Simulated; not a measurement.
**SnO2 (P4_2/mnm): I_O, q = +1**

How does the lattice of SnO2 (P4_2/mnm) respond to I_O at charge +1, and which states lie at the filling edge? The model is a cell of 72 host atoms with 1 O taken out and 1 I put in.

Calculated with an electronic-structure code; plane-wave PAW DFT, r2SCAN; relaxation and single points of a defect supercell at fixed charge in a uniform background.

**1. Starting point**

The cell holds 72 atoms: 24 Sn, 47 O and 1 I. Cell: a = 9.516 Å, b = 9.516 Å, c = 9.602 Å, α = 90.0°, β = 90.0°, γ = 90.0°. It derives from SnO2 (space group P4_2/mnm). Nearest the centre at fractional (0.403, 0.597, 0.500): I28 at 0.00 Å, Sn25 at 2.06 Å, Sn68 at 2.07 Å, Sn62 at 2.07 Å, O45 at 2.61 Å, O71 at 2.92 Å, O65 at 2.92 Å, O30 at 2.92 Å. The cell carries charge +1.

Structure file:

```xyz
72
Lattice="9.5155 0.0000 0.0000 0.0000 9.5155 0.0000 0.0000 0.0000 9.6020" Properties=species:S:1:pos:R:3 pbc="T T T"
Sn    2.3789    2.3789    1.6003
Sn    0.0000    0.0000    0.0000
O     0.9233    3.8345    1.6003
O     3.8345    0.9233    1.6003
O     1.4556    1.4556    0.0000
O     3.3022    3.3022    0.0000
Sn    2.3789    2.3789    4.8010
Sn    0.0000    0.0000    3.2007
O     0.9233    3.8345    4.8010
O     3.8345    0.9233    4.8010
O     1.4556    1.4556    3.2007
O     3.3022    3.3022    3.2007
Sn    2.3789    2.3789    8.0017
Sn    0.0000    0.0000    6.4014
O     0.9233    3.8345    8.0017
O     3.8345    0.9233    8.0017
O     1.4556    1.4556    6.4014
O     3.3022    3.3022    6.4014
Sn    2.3789    7.1366    1.6003
Sn    0.0000    4.7578    0.0000
O     0.9233    8.5922    1.6003
O     3.8345    5.6810    1.6003
O     1.4556    6.2134    0.0000
O     3.3022    8.0599    0.0000
Sn    2.3789    7.1366    4.8010
Sn    0.0000    4.7578    3.2007
O     0.9233    8.5922    4.8010
I     3.8345    5.6810    4.8010
O     1.4556    6.2134    3.2007
O     3.3022    8.0599    3.2007
Sn    2.3789    7.1366    8.0017
Sn    0.0000    4.7578    6.4014
O     0.9233    8.5922    8.0017
O     3.8345    5.6810    8.0017
O     1.4556    6.2134    6.4014
O     3.3022    8.0599    6.4014
Sn    7.1366    2.3789    1.6003
Sn    4.7578    0.0000    0.0000
O     5.6810    3.8345    1.6003
O     8.5922    0.9233    1.6003
O     6.2134    1.4556    0.0000
O     8.0599    3.3022    0.0000
Sn    7.1366    2.3789    4.8010
Sn    4.7578    0.0000    3.2007
O     5.6810    3.8345    4.8010
O     8.5922    0.9233    4.8010
O     6.2134    1.4556    3.2007
O     8.0599    3.3022    3.2007
Sn    7.1366    2.3789    8.0017
Sn    4.7578    0.0000    6.4014
O     5.6810    3.8345    8.0017
O     8.5922    0.9233    8.0017
O     6.2134    1.4556    6.4014
O     8.0599    3.3022    6.4014
Sn    7.1366    7.1366    1.6003
Sn    4.7578    4.7578    0.0000
O     5.6810    8.5922    1.6003
O     8.5922    5.6810    1.6003
O     6.2134    6.2134    0.0000
O     8.0599    8.0599    0.0000
Sn    7.1366    7.1366    4.8010
Sn    4.7578    4.7578    3.2007
O     5.6810    8.5922    4.8010
O     8.5922    5.6810    4.8010
O     6.2134    6.2134    3.2007
O     8.0599    8.0599    3.2007
Sn    7.1366    7.1366    8.0017
Sn    4.7578    4.7578    6.4014
O     5.6810    8.5922    8.0017
O     8.5922    5.6810    8.0017
O     6.2134    6.2134    6.4014
O     8.0599    8.0599    6.4014
```

Known beforehand: the electronic dielectric constant, (4.60, 4.60, 4.91), and the static one, (13.48, 13.48, 10.42), from a response run on this crystal (DFPT, PBEsol) at that run's own cell.

The cell's shortest repeat is 9.5 Å.

**2. Geometry, r2SCAN**

Random displacements of about 0.05 Å break the site symmetry at the start, so that the relaxation can reach a distorted minimum if there is one. Forces are taken at one point at (¼, ¼, ¼). The cell holds 1 electron fewer than the neutral one, with a uniform background that keeps it neutral on the whole.

Input file qp1.relax/input.yaml:

```yaml
crystal:
  lattice:
    - [4.75775154, 0.0, 0.0]
    - [0.0, 4.75775154, 0.0]
    - [0.0, 0.0, 3.20068146]
  atoms:
    - { symbol: Sn, position: [0.5, 0.5, 0.5] }
    - { symbol: Sn, position: [0.0, 0.0, 0.0] }
    - { symbol: O, position: [0.19405723, 0.80594277, 0.5] }
    - { symbol: O, position: [0.80594277, 0.19405723, 0.5] }
    - { symbol: O, position: [0.30594277, 0.30594277, 0.0] }
    - { symbol: O, position: [0.69405723, 0.69405723, 0.0] }
  supercell: [2, 2, 3]
  defects: [{ substitution: { at: 27, symbol: I } }]
total_charge: 1
basis:
  ecutwfc: 500
  xc_grid: 2
hamiltonian:
  xc: r2scan
  pseudopotentials: { kind: paw, paw: { folder: soft_1 } }
kpoints:
  mp_grid: { grid: [1, 1, 1], shift: [0.25, 0.25, 0.25] }
scf:
  occupations: { method: fixed }
  max_iter: 80
output:
  forces: true
  charged_corrections: { epsilon: [4.6, 4.6, 4.91], static_epsilon: [13.48, 13.48, 10.42] }
relax:
  f_tol: 0.02
  max_steps: 80
  random_displacement: { amplitude: 0.05, seed: 3028 }
checkpoint:
  write: "../qp1.relax.run"
  compress: false
  write_wavefunctions: true
  write_every: 100000
```

Command:

```sh
$ dft run input.yaml --threads 4 --pin off --max-ram 15073MiB --backend cpu --events-out ev --progress --plain --runs-dir out
```

Numbers of over 12 decimals in the logs are rounded to 6 here.

The log of the run:

```text
[... repeated set-up lines and file paths are left out, and long positions are rounded to six places ...]
Engine: dft, aarch64-unknown-linux-gnu
Pseudopotentials: kind: paw
Pseudopotential: Sn, paw, valence charge 14, recommended cutoff 500 eV (meta_gga), soft_1/Sn.paw
Pseudopotential: O, paw, valence charge 6, recommended cutoff 500 eV (meta_gga), soft_1/O.paw
Pseudopotential: I, paw, valence charge 17, recommended cutoff 500 eV (meta_gga), soft_1/I.paw
Functional definition: r2SCAN
  parameter k0 = 0.174
  parameter k1 = 0.065
  parameter a1 = 4.9479
  exchange = r2scan_x(k0 = k0, k1 = k1, a1 = a1)
  correlation = r2scan_c
Crystal: 72 atoms, lattice volume = 869.415 Å³
Basis set: ecut = 500 eV, 22119 PW (Γ), exchange–correlation on 144×144×144 points (8 copies of the dense FFT grid, shifted against one another)
Bands: 389, of which v1, the nominal top of the filled ones, is band 317 counted from 1 (316 counted from 0)
Symmetry: 1 space group operations
k-points: 1
Non-local potential: Sn, projectors of the file, l = 0: 2, l = 1: 2, l = 2: 2, l = 3: 1
Non-local potential: O, projectors of the file, l = 0: 2, l = 1: 2, l = 2: 1
Non-local potential: I, projectors of the file, l = 0: 2, l = 1: 2, l = 2: 2, l = 3: 1
PAW form: soft (Blöchl's): semilocal exchange-correlation on the pseudo side does not see the compensation charge
PAW frozen core: Sn, regenerated for the run's functional (the file was generated under x = pbe(κ = 0.804, μ = 0.219515), c = pbe(β = 0.066725))
PAW frozen core: O, regenerated for the run's functional (the file was generated under x = pbe(κ = 0.804, μ = 0.219515), c = pbe(β = 0.066725))
PAW frozen core: I, regenerated for the run's functional (the file was generated under x = pbe(κ = 0.804, μ = 0.219515), c = pbe(β = 0.066725))
PAW one-centre angular grid: Sn, 590 points (default); XC on 160 Gauss nodes
PAW one-centre angular grid: O, 302 points (default); XC on 160 Gauss nodes
PAW one-centre angular grid: I, 590 points (default); XC on 160 Gauss nodes
Initial density: superposition of atomic densities (chi_scale 0.1, normalization cell, long waves kept (reshape's long-wave potential 0.29 eV rms))
Initial wavefunctions: pseudopotential atomic-orbital guess
Functional: x = r2scan, c = r2scan; τ floored in thin density (d = 2e-4 eV/Å³)
SCF iter   1: F=—  HF=-179185.145607 eV  |F-HF|=—  |Δ(HF+E_count)|=         —  Δρ=8.56e-2  dr2=5.15e1  dr2_τ=6.31e0  ethr=3.10e-3  ⟨swp⟩=5.0  Hψ=1479  notcnv=0  defer=69
preconditioner: auto → Resta (q_TF=auto, 2.588 Å⁻¹)  ε∞=3.2  [insulator: Δε(μ)=3.115 eV  Ē_g=21.123 eV  n_scr=250 (ndim 8)  ℏωp=31.5 eV  f_vac=0.000  ε∞_Penn≈3.2]
SCF iter   2: F=—  HF=-179179.368800 eV  |F-HF|=—  |Δ(HF+E_count)|=    5.78e0  Δρ=4.14e-2  dr2=8.20e0  dr2_τ=8.27e-1  ethr=3.10e-3  ⟨swp⟩=3.0  Hψ=623  notcnv=0  defer=68
SCF iter   3: F=—  HF=-179180.794896 eV  |F-HF|=—  |Δ(HF+E_count)|=    1.43e0  Δρ=1.37e-2  dr2=1.31e0  dr2_τ=1.00e-1  ethr=1.29e-3  ⟨swp⟩=3.0  Hψ=633  notcnv=0  defer=69
SCF iter   4: F=—  HF=-179180.891709 eV  |F-HF|=—  |Δ(HF+E_count)|=   9.68e-2  Δρ=3.13e-3  dr2=4.55e-2  dr2_τ=6.59e-3  ethr=2.07e-4  ⟨swp⟩=3.0  Hψ=514  notcnv=0  defer=70
SCF iter   5: F=—  HF=-179180.906442 eV  |F-HF|=—  |Δ(HF+E_count)|=   1.47e-2  Δρ=1.10e-3  dr2=7.73e-3  dr2_τ=9.41e-4  ethr=7.18e-6  ⟨swp⟩=3.0  Hψ=684  notcnv=0  defer=70
SCF iter   6: F=—  HF=-179180.907371 eV  |F-HF|=—  |Δ(HF+E_count)|=   9.29e-4  Δρ=4.44e-4  dr2=1.21e-3  dr2_τ=1.45e-4  ethr=1.22e-6  ⟨swp⟩=2.0  Hψ=562  notcnv=0  defer=70
SCF iter   7: F=—  HF=-179180.907491 eV  |F-HF|=—  |Δ(HF+E_count)|=   1.20e-4  Δρ=1.08e-4  dr2=7.84e-5  dr2_τ=4.86e-6  ethr=1.91e-7  ⟨swp⟩=3.0  Hψ=512  notcnv=0  defer=70
SCF iter   8: F=—  HF=-179180.907515 eV  |F-HF|=—  |Δ(HF+E_count)|=   2.37e-5  Δρ=5.64e-5  dr2=2.20e-5  dr2_τ=2.31e-6  ethr=1.58e-9  ⟨swp⟩=6.0  Hψ=1512  notcnv=0
SCF iter   9: F=-179180.907511 eV  HF=-179180.907511 eV  |F-HF|=6.87e-8  |Δ(HF+E_count)|=   3.92e-6  Δρ=8.18e-6  dr2=4.46e-7  dr2_τ=3.93e-8  ethr=1.58e-9  ⟨swp⟩=4.0  Hψ=1164  notcnv=0
SCF 1 converged in 9 iterations: F = -179180.907511 eV  dr2 = 4.46e-7
  greatest PAW one-centre occupation: 0.999 electrons in one spin orbital (limit 2), on the I atom at site 27 (counted from 0), in its partial waves of l = 2
relax step   1: F+E_penalty+E_count = -179180.90751091 eV  Δ(F+E_penalty+E_count) = +0.000e0 eV  max|allowed force component| = 1.844e1 eV/Å  Δτ_max = 0.0000 Å  (9 SCF iters, dr2 threshold 1.00e-5 eV, accepted)
[... the SCF cycles and remarks between the steps are left out from here to the last step ...]
relax step   2: F+E_penalty+E_count = -179189.92911820 eV  Δ(F+E_penalty+E_count) = -9.022e0 eV  max|allowed force component| = 6.068e0 eV/Å  Δτ_max = 0.1949 Å  (6 SCF iters, dr2 threshold 1.00e-4 eV, accepted)
relax step   3: F+E_penalty+E_count = -179194.27260307 eV  Δ(F+E_penalty+E_count) = -4.343e0 eV  max|allowed force component| = 2.522e0 eV/Å  Δτ_max = 0.1949 Å  (7 SCF iters, dr2 threshold 1.00e-4 eV, accepted)
relax step   4: F+E_penalty+E_count = -179195.40471169 eV  Δ(F+E_penalty+E_count) = -1.132e0 eV  max|allowed force component| = 5.294e-1 eV/Å  Δτ_max = 0.1509 Å  (6 SCF iters, dr2 threshold 1.00e-4 eV, accepted)
relax step   5: F+E_penalty+E_count = -179195.55674513 eV  Δ(F+E_penalty+E_count) = -1.520e-1 eV  max|allowed force component| = 5.261e-1 eV/Å  Δτ_max = 0.2000 Å  (6 SCF iters, dr2 threshold 1.75e-5 eV, accepted)
relax step   6: F+E_penalty+E_count = -179195.62911415 eV  Δ(F+E_penalty+E_count) = -7.237e-2 eV  max|allowed force component| = 5.741e-1 eV/Å  Δτ_max = 0.1912 Å  (6 SCF iters, dr2 threshold 1.73e-5 eV, accepted)
relax step   7: F+E_penalty+E_count = -179195.68344759 eV  Δ(F+E_penalty+E_count) = -5.433e-2 eV  max|allowed force component| = 3.089e-1 eV/Å  Δτ_max = 0.1854 Å  (6 SCF iters, dr2 threshold 1.00e-4 eV, accepted)
relax step   8: F+E_penalty+E_count = -179195.70528943 eV  Δ(F+E_penalty+E_count) = -2.184e-2 eV  max|allowed force component| = 4.143e-2 eV/Å  Δτ_max = 0.0517 Å  (5 SCF iters, dr2 threshold 2.76e-5 eV, accepted)
SCF iter   1: F=—  HF=-179195.696587 eV  |F-HF|=—  |Δ(HF+E_count)|=         —  Δρ=1.49e-3  dr2=7.11e-3  dr2_τ=1.39e-1  ethr=1.56e-5  ⟨swp⟩=6.0  Hψ=873  notcnv=0  defer=70
SCF iter   2: F=—  HF=-179195.706069 eV  |F-HF|=—  |Δ(HF+E_count)|=   9.48e-3  Δρ=7.53e-4  dr2=2.18e-3  dr2_τ=1.63e-4  ethr=1.12e-6  ⟨swp⟩=2.0  Hψ=737  notcnv=0  defer=70
SCF iter   3: F=—  HF=-179195.706173 eV  |F-HF|=—  |Δ(HF+E_count)|=   1.04e-4  Δρ=2.17e-4  dr2=2.38e-4  dr2_τ=4.68e-5  ethr=3.43e-7  ⟨swp⟩=2.0  Hψ=633  notcnv=0  defer=70
SCF iter   4: F=—  HF=-179195.706231 eV  |F-HF|=—  |Δ(HF+E_count)|=   5.79e-5  Δρ=1.01e-4  dr2=5.48e-5  dr2_τ=8.48e-6  ethr=3.75e-8  ⟨swp⟩=2.0  Hψ=633  notcnv=0  defer=70
SCF iter   5: F=—  HF=-179195.707303 eV  |F-HF|=—  |Δ(HF+E_count)|=   1.07e-3  Δρ=3.60e-5  dr2=6.08e-6  dr2_τ=7.20e-7  ethr=8.65e-9  ⟨swp⟩=2.0  Hψ=509  notcnv=0  defer=70
SCF iter   6: F=—  HF=-179195.707307 eV  |F-HF|=—  |Δ(HF+E_count)|=   4.32e-6  Δρ=1.24e-5  dr2=9.01e-7  dr2_τ=1.00e-7  ethr=9.59e-10  ⟨swp⟩=2.0  Hψ=633  notcnv=0  defer=70
SCF iter   7: F=—  HF=-179195.707308 eV  |F-HF|=—  |Δ(HF+E_count)|=   1.89e-7  Δρ=4.67e-6  dr2=1.27e-7  dr2_τ=1.52e-8  ethr=1.42e-10  ⟨swp⟩=2.0  Hψ=633  notcnv=0  defer=70
SCF iter   8: F=-179195.707308 eV  HF=-179195.707308 eV  |F-HF|=2.33e-10  |Δ(HF+E_count)|=   5.85e-8  Δρ=1.40e-6  dr2=1.14e-8  dr2_τ=1.21e-9  ethr=1.58e-11  ⟨swp⟩=4.0  Hψ=1169  notcnv=0
SCF 9 converged in 8 iterations: F = -179195.707308 eV  dr2 = 1.14e-8
relax step   9: F+E_penalty+E_count = -179195.70730770 eV  Δ(F+E_penalty+E_count) = -2.018e-3 eV  max|allowed force component| = 1.543e-2 eV/Å  Δτ_max = 0.0272 Å  (8 SCF iters, accepted)
NSCF: frozen V_eff on 1 k-points
the band table was solved once a step of the walk had ended and its energy, with any forces and stress, was formed, with the checks that follow a solve (1679 applications of the Hamiltonian). They found nothing against the state; [...]
iter 1 solved again at ethr=1.89e-12 eV; its pass at ethr=3.10e-3 eV (dr2=1.20e-8 eV) is discarded
SCF iter   1: F=—  HF=-179195.707308 eV  |F-HF|=—  |Δ(HF+E_count)|=         —  Δρ=1.40e-6  dr2=1.14e-8  dr2_τ=1.20e-9  ethr=1.89e-12  ⟨swp⟩=3.0  Hψ=1445  notcnv=0
SCF iter   2: F=-179195.707308 eV  HF=-179195.707308 eV  |F-HF|=1.34e-9  |Δ(HF+E_count)|=   2.50e-9  Δρ=6.49e-7  dr2=2.47e-9  dr2_τ=2.33e-10  ethr=1.79e-12  ⟨swp⟩=3.0  Hψ=838  notcnv=0
SCF 10 converged in 2 iterations: F = -179195.707308 eV  dr2 = 2.47e-9
NSCF: frozen V_eff on 1 k-points
the band table was solved once a step of the walk had ended and its energy, with any forces and stress, was formed, with the checks that follow a solve (1217 applications of the Hamiltonian). They found nothing against the state; [...]
SCF converged after 2 iterations
Free energy (F): -179195.707308 eV
Harris-Foulkes:  -179195.707308 eV  (|F-HF|=1.34e-9)
Internal energy: -179195.707308 eV  (E = F + TS)
E sigma→0 (E₀):  -179195.707308 eV
Fermi energy:    9.577236 eV
--- Per-component energies (eV) ---
  E_band       = -2014.166176
  E_kinetic    = 12261.263154
  E_local      = -39031.179471  (includes V_loc(G=0)·N_el)
  E_nonlocal   = 6042.282594
  E_hartree    = 17927.557119
  E_xc         = -6186.024335
  E_vxc        = -6927.427610  (∫ρ·V_xc dr)
  E_paw        = -118163.723775  (= ΣΔE_a)
  E_vpaw       = -10646.635199  (= ΣTr[D̂ρ^β])
  E_aug_tail   = 0.014262  (compensation charges beyond the density's cutoff)
  E_vtau       = 432.401989  (kinetic-family band-sum trace: ∫τ·v_τ [+ j·A + Jᵃ·Aᵃ] dr)
  E_ewald      = -52062.116422
  E_core_change = 16.219566  (= ΣΔE_core)
  E_smearing   = -0.000000  (= −TS)
  E_closure    = -0.000000  (closes the sum)
  E_deformation_potential = 18.074369  (in the stress; not in F)
  Σ components = -179195.707308   (vs F -179195.707308, Δ=0.00e0)
--- Forces (eV/Å), atoms counted from 1 ---
  atom   1  Sn     0.00094612    -0.00159830    -0.00160847
  atom   2  Sn     0.00461156     0.00929315     0.00052628
  [... 22 atoms left out ...]
  atom  25  Sn     0.00803209    -0.00436384    -0.00086791
  [... 2 atoms left out ...]
  atom  28  I      0.00234383    -0.00555967     0.00399263
  atom  29  O      0.00392341    -0.00345833    -0.00076321
  [... 5 atoms left out ...]
  atom  35  O      0.00384451    -0.00338087     0.00192224
  atom  36  O     -0.00834860    -0.00226213    -0.00629670
  [... 8 atoms left out ...]
  atom  45  O     -0.00918438     0.01541880     0.00072264
  [... 16 atoms left out ...]
  atom  62  Sn    -0.00256928    -0.00606246    -0.00165551
  [... 2 atoms left out ...]
  atom  65  O     -0.00170851    -0.00683461    -0.00670195
  [... 2 atoms left out ...]
  atom  68  Sn    -0.00215573    -0.00558603     0.00252963
  [... 2 atoms left out ...]
  atom  71  O     -0.00200980    -0.00494184     0.00405360
  [... 1 atom left out ...]
  max |Σ_I F_I| component: 7.84e-4 eV/Å
--- Charged-cell corrections in eV (Makov–Payne, q = +1.000 e, ε = [13.480, 13.480, 10.420]) ---
  F (periodic)     = -179195.707308  (uncorrected; the corrections below are reported, never added to it)
  E_corr1          = +0.171879  (monopole, q²α_M/2ε̄L, of the cell on which ε is isotropic)
  F Makov-Payne    = -179195.535428  (F + E_corr1; no measured alignment; for a localised charge, not one spread in a band: unchecked)
  no potential alignment in this run, which stands beside a crystal: run the host's input off dft write-host-input, and read the two finished runs by dft place-levels (neither reads a slab, a wire or a sheet, whose cell leaves a vacuum)
--- Band table (eV) ---
  k-point 0: bands = ["-35.8681", "-35.8554", "-35.7776", "-35.6956", [... 381 left out ...] "21.0904", "21.1989", "21.2357", "21.2778"]
--- Relaxed structure (9 steps of the walk, 9 accepted, 0 SCFs on fresh bases) ---
  F+E_penalty+E_count = -179195.70730770 eV   max|allowed force component| = 1.543e-2 eV/Å
  atoms:
    - { symbol: Sn, position: [0.250658, 0.247887, 0.165157] }
    - { symbol: Sn, position: [0.004206, -0.005508, -1.0466204160806953e-5] }
    [... 22 atoms left out ...]
    - { symbol: Sn, position: [0.195524, 0.765731, 0.500020] }
    [... 2 atoms left out ...]
    - { symbol: I, position: [0.436311, 0.655292, 0.499841] }
    - { symbol: O, position: [0.143802, 0.654762, 0.328650] }
    [... 5 atoms left out ...]
    - { symbol: O, position: [0.143655, 0.654886, 0.671408] }
    - { symbol: O, position: [0.326527, 0.863510, 0.666607] }
    [... 8 atoms left out ...]
    - { symbol: O, position: [0.597882, 0.390652, 0.500020] }
    [... 16 atoms left out ...]
    - { symbol: Sn, position: [0.520704, 0.472559, 0.316982] }
    [... 2 atoms left out ...]
    - { symbol: O, position: [0.675445, 0.635520, 0.330283] }
    [... 2 atoms left out ...]
    - { symbol: Sn, position: [0.520529, 0.472669, 0.682958] }
    [... 2 atoms left out ...]
    - { symbol: O, position: [0.674928, 0.635901, 0.669749] }
    [... 1 atom left out ...]
```

Wall time 5.1 min (4 threads of Arm Neoverse V1, shared host); peak memory 2.8 GiB.

Step by step:

| step | energy less that of the first step (eV) | largest force component (eV/Å) |
| --- | --- | --- |
| 1 | 0.0000 | 18.4429 |
| 2 | -9.0216 | 6.0677 |
| 3 | -13.3651 | 2.5216 |
| 4 | -14.4972 | 0.5294 |
| 5 | -14.6492 | 0.5261 |
| 6 | -14.7216 | 0.5741 |
| 7 | -14.7759 | 0.3089 |
| 8 | -14.7978 | 0.0414 |
| 9 | -14.7998 | 0.0154 |

The atoms that moved most (Å, from the sites as typed, ahead of the random displacement, the mean shift of all atoms taken out):

| atom | dx | dy | dz | length |
| --- | --- | --- | --- | --- |
| I28 | 0.313 | 0.557 | -0.001 | 0.639 |
| Sn25 | -0.522 | 0.152 | 0.000 | 0.544 |
| Sn62 | 0.193 | -0.259 | -0.157 | 0.359 |
| Sn68 | 0.191 | -0.258 | 0.157 | 0.357 |
| O27 | -0.211 | 0.185 | 0.000 | 0.280 |
| O65 | 0.210 | -0.164 | -0.029 | 0.268 |
| O71 | 0.205 | -0.160 | 0.030 | 0.262 |
| O30 | -0.202 | 0.162 | 0.000 | 0.259 |

The largest force component ends at 0.0154 eV/Å, within the tolerance of 0.02 eV/Å. The energy fell by 14.80 eV, counted from the randomly displaced start.

Neighbours of I28 at the end:

| atom | distance (Å) |
| --- | --- |
| Sn25 | 2.521 |
| Sn62 | 2.598 |
| Sn68 | 2.599 |
| O36 | 2.753 |
| O30 | 2.755 |
| O71 | 2.802 |
| O65 | 2.804 |
| O63 | 2.890 |

(Part 1 of 2 ends here.)

[Logs are printed without paths, hosts, clocks, repeated set-up lines and the standing remarks that a program may print on its own settings, such as how far it seeks lower states.]

[Hosts, paths, dates, database ids (printed as entryN), source tags and the programs' standing remarks are cut or masked in the printed files.]

[A defect's name tells the site on which it was built; relaxed atoms can leave that site.]

[For some hosts the program warned that the k-mesh of the response run may be too coarse for force constants and the static dielectric constant; such warnings are not shown here.]
